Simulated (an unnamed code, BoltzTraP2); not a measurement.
# Band extrema and thermoelectric coefficients of TlBr, part 2 of 3

Aim: where do the bands of TlBr have their extrema, how heavy are electrons and holes, and what Seebeck coefficient follows?

unnamed code; DFT LDA, scalar-relativistic, plane waves, PAW.

So far, gap on the ground-state mesh (eV): step 2 (a first look on a coarse mesh) 1.95; step 3 (relaxing the structure) 1.49; step 5 (tighter thresholds) 1.49. The relaxed cell has a = 6.422 Å (conventional setting).

## (6) Band mesh and path

Transport needs the bands over the whole zone. They are solved at fixed density on 18×18×18 points, with empty bands.

Contents of input.yaml:

```yaml
crystal:
  lattice:
    - [0.0, 3.2108039901, 3.2108039901]
    - [3.2108039901, 0.0, 3.2108039901]
    - [3.2108039901, 3.2108039901, 0.0]
  atoms:
    - { symbol: Tl, position: [0.0, 0.0, 0.0] }
    - { symbol: Br, position: [0.5, 0.5, 0.5] }
kpoints:
  mp_grid: { grid: [8, 8, 8] }
  band_path:
    path:
      - [[0.0, 0.0, 0.0], [0.5, 0.0, 0.5], [0.625, 0.25, 0.625]]
      - [[0.375, 0.375, 0.75], [0.0, 0.0, 0.0], [0.5, 0.5, 0.5], [0.5, 0.25, 0.75], [0.5, 0.0, 0.5]]
    npoints: 8
hamiltonian:
  xc: lda
scf:
  occupations: { method: gaussian, width: 0.01 }
  n_extra_bands: 8
output:
  eigenvalues: true
  boltztrap: { nscf_kmesh: [18, 18, 18] }
checkpoint:
  read: start.run
  write: ck
  compress: false
  write_wavefunctions: false
  write_every: 100000
```

Run with:

```bash
$ dft run input.yaml --threads 2 --pin off --max-ram 5120MiB --backend cpu --events-out ev --progress --plain --runs-dir out
```

Numbers of over 12 decimals in the logs are rounded to 6 here.

The log of the run:

```text
[...]
Crystal: 2 atoms, lattice volume = 66.202 Å³
Basis set: ecut = 420 eV, 1291 PW (Γ)
Bands: 18, of which v1, the nominal top of the filled ones, is band 10 counted from 1 (9 counted from 0)
Symmetry: 48 space group operations
[...]
k-points: 29 of 512
[...]
SCF iter   3: F=-13841.889181 eV  HF=-13841.889181 eV  |F-HF|=1.64e-11  |Δ(HF+E_count)|=  2.73e-11  Δρ=3.93e-7  dr2=3.20e-11  ethr=1.00e-12  ⟨swp⟩=1.0  Hψ=1160  notcnv=0
SCF 1 converged in 3 iterations: F = -13841.889181 eV  dr2 = 3.20e-11
[...]
NSCF: frozen V_eff on 50 k-points
[...]
SCF converged after 3 iterations
Free energy (F): -13841.889181 eV
[...]
Internal energy: -13841.889181 eV  (E = F + TS)
E sigma→0 (E₀):  -13841.889181 eV
Fermi energy:    5.641312 eV
[...]
--- Band table (eV; the first three rows and the last of 29) ---
  k-point 0: bands = [... 6 lower, 0.2698, 2.6892, 2.6892, 2.6892, 11.0824, 11.0824, 11.0824, 12.6046, ... 4 higher]
  k-point 1: bands = [... 6 lower, -0.0173, 2.7209, 2.7209, 3.0398, 9.8451, 10.4837, 10.4837, 12.4300, ... 4 higher]
  k-point 2: bands = [... 6 lower, -0.5393, 2.8022, 2.8022, 3.7531, 8.2303, 9.5397, 9.5397, 12.4240, ... 4 higher]
  k-point 28: bands = [... 6 lower, -0.1299, 1.4780, 1.4780, 3.7873, 8.3906, 9.7247, 9.7247, 13.6589, ... 4 higher]
```

It took 3.1 s on 2 threads of Intel Xeon Platinum 8488C (Sapphire Rapids), shared host; peak memory 0.42 GiB.

Electronic bands along the path, in eV, zero at the Fermi level of the run; v1 is the highest filled band, c1 the lowest empty one:

```
    point     v3     v2     v1    c1    c2    c3    c4
        Γ  -2.95  -2.95  -2.95  5.44  5.44  5.44  6.96
  halfway  -3.28  -3.28  -2.08  2.50  4.88  4.88  5.19
        X  -4.66  -3.62  -3.62  4.43  4.43  5.23  5.23
  halfway  -4.59  -3.53  -3.24  4.01  4.36  4.91  5.47
        U  -4.38  -3.29  -2.52  3.07  4.19  4.23  6.32
jump to K  -4.38  -3.29  -2.52  3.07  4.19  4.23  6.32
  halfway  -3.40  -2.69  -1.49  1.99  3.43  4.12  7.74
        Γ  -2.95  -2.95  -2.95  5.44  5.44  5.44  6.96
  halfway  -2.84  -2.84  -1.89  2.59  3.90  3.90  6.78
        L  -2.71  -2.71  -0.74  0.74  2.96  2.96  7.92
  halfway  -3.56  -3.19  -1.57  1.83  3.58  3.77  7.95
        W  -4.16  -4.16  -1.85  2.75  4.08  4.08  8.02
  halfway  -4.52  -3.79  -2.73  3.94  4.11  4.30  6.20
        X  -4.66  -3.62  -3.62  4.43  4.43  5.23  5.23
```

The electronic bands as a text plot (rows in eV, shown from -4.7 to 5.0 only):

```
    4.8 | +  ++++++    ++          +++   ++                    +
    4.4 |          ++++++++      ++++    +++                +++++
    4.0 |              ++  ++++++++++       +         ++++++++
    3.6 |  ++     +        +++  +          + ++      ++
    3.2 |                ++   ++               +++++++      +
    2.8 |    +  ++               ++         +            +++
    2.3 |     ++           +                           ++
    1.9 |                   ++  +            ++       +
    1.5 |                     ++                     +
    1.1 |                                      +    +
    0.7 |                                       ++++
    0.3 |
   -0.1 |
   -0.5 |
   -0.9 |                                       ****
   -1.3 |                     **               *    **
   -1.7 |                   **  *            **       *****
   -2.1 |    ***           *     **         *              **
   -2.5 |  **   **        *        **    ***
   -2.9 |****            *  **************************       **
   -3.3 |    ******    *****    *****                **        *
   -3.7 |         *******     **                      ***    ****
   -4.1 |          **      ***                          *****
   -4.5 |            ******                                ******
         Γ           X  U|K            Γ         L        W     X
```

The path shows a direct gap of 1.49 eV (valence top at L, conduction bottom at L).

## (7) Curvature at the band edges

Central differences along 13 directions give the curvature at each extremum. Two step lengths are used, which the caption names.

input.yaml, the sections that differ from step 6:

```yaml
kpoints:
  mp_grid: { grid: [8, 8, 8] }
output:
  eigenvalues: true
  eigenstates:
    kpoints:
      - [0.0, 0.0, -0.5]
      - [0.0, 0.004088123, -0.495911877]
      - [0.004088123, 0.0, -0.495911877]
      - [0.004088123, 0.004088123, -0.5]
      - [0.002890739, 0.002890739, -0.494218522]
      - [-0.002890739, 0.002890739, -0.5]
      - [0.002890739, 0.005781478, -0.497109261]
      - [-0.002890739, 0.0, -0.497109261]
      [... 98 more points cut here ...]
# crystal, hamiltonian, scf, checkpoint: as in step 6
```

The log of the run:

```text
[...]
Crystal: 2 atoms, lattice volume = 66.202 Å³
Basis set: ecut = 420 eV, 1291 PW (Γ)
Bands: 18, of which v1, the nominal top of the filled ones, is band 10 counted from 1 (9 counted from 0)
Symmetry: 48 space group operations
[...]
k-points: 29 of 512
[...]
SCF iter   3: F=-13841.889181 eV  HF=-13841.889181 eV  |F-HF|=1.64e-11  |Δ(HF+E_count)|=  2.73e-11  Δρ=3.93e-7  dr2=3.20e-11  ethr=1.00e-12  ⟨swp⟩=1.0  Hψ=1160  notcnv=0
SCF 1 converged in 3 iterations: F = -13841.889181 eV  dr2 = 3.20e-11
[...]
SCF converged after 3 iterations
Free energy (F): -13841.889181 eV
[...]
Internal energy: -13841.889181 eV  (E = F + TS)
E sigma→0 (E₀):  -13841.889181 eV
Fermi energy:    5.641312 eV
[...]
--- Band table (eV; the first three rows and the last of 29) ---
  k-point 0: bands = [... 6 lower, 0.2698, 2.6892, 2.6892, 2.6892, 11.0824, 11.0824, 11.0824, 12.6046, ... 4 higher]
  k-point 1: bands = [... 6 lower, -0.0173, 2.7209, 2.7209, 3.0398, 9.8451, 10.4837, 10.4837, 12.4300, ... 4 higher]
  k-point 2: bands = [... 6 lower, -0.5393, 2.8022, 2.8022, 3.7531, 8.2303, 9.5397, 9.5397, 12.4240, ... 4 higher]
  k-point 28: bands = [... 6 lower, -0.1299, 1.4780, 1.4780, 3.7873, 8.3906, 9.7247, 9.7247, 13.6589, ... 4 higher]
```

Wall time 1.9 s (2 threads); peak memory 0.35 GiB.

Numbers from this step:

* gap: 1.490 eV
* least direct gap at the extrema: 1.490 eV

Principal masses from central differences at 0.008 and 0.03 1/Å; none where several bands meet, where no mass tensor could be fitted or where the gap at the point is too small for a parabola. Band extrema:

```
      band  point  k1  k2    k3  valleys in the zone  degeneracy  E - E_VBM (eV)  direct gap there (eV)  m1 (m_e)  m2 (m_e)  m3 (m_e)  DOS mass of one valley (m_e)  conductivity mass (m_e)  non-parabolicity (1/eV)
conduction      L   0   0  -0.5                    4           1            1.49                   1.49     0.234     0.274     0.274                          0.26                    0.259                        -
   valence      L   0   0  -0.5                    4           1               0                   1.49     0.288     0.288     0.308                         0.295                    0.295                        -
```

Cartesian directions of the cell. Directional masses, by row:

| band | point | branch from the edge | offset from the edge (eV) | m along 100 (m_e) | m along 010 (m_e) | m along 001 (m_e) | m along 110 (m_e) | m along 101 (m_e) | m along 011 (m_e) | m along 111 (m_e) |
| --- | --- | --- | --- | --- | --- | --- | --- | --- | --- | --- |
| conduction | L | 1 | 0 | 0.259 | 0.259 | 0.259 | 0.246 | 0.274 | 0.274 | 0.269 |
| valence | L | 1 | 0 | 0.295 | 0.295 | 0.295 | 0.301 | 0.288 | 0.288 | 0.29 |

The band alignment (eV, zero at the valence-band maximum):

```csv
,energy (eV)
conduction L,1.49
valence L,0.00
```

The refined gap is 1.490 eV, within a few meV of the value on the ground-state mesh. Spin–orbit coupling is left out, and with these heavy atoms it can move the edges and change the masses.

(Part 2 of 3 ends here.)

[Launcher and loader lines and one remark on files are left out of these logs.]

[Logs are printed without paths, hosts, clocks, repeated set-up lines and the standing remarks that a program may print on its own settings, such as how far it seeks lower states.]

[Hosts, paths, dates, database ids (printed as entryN), source tags and the programs' standing remarks are cut or masked in the printed files.]
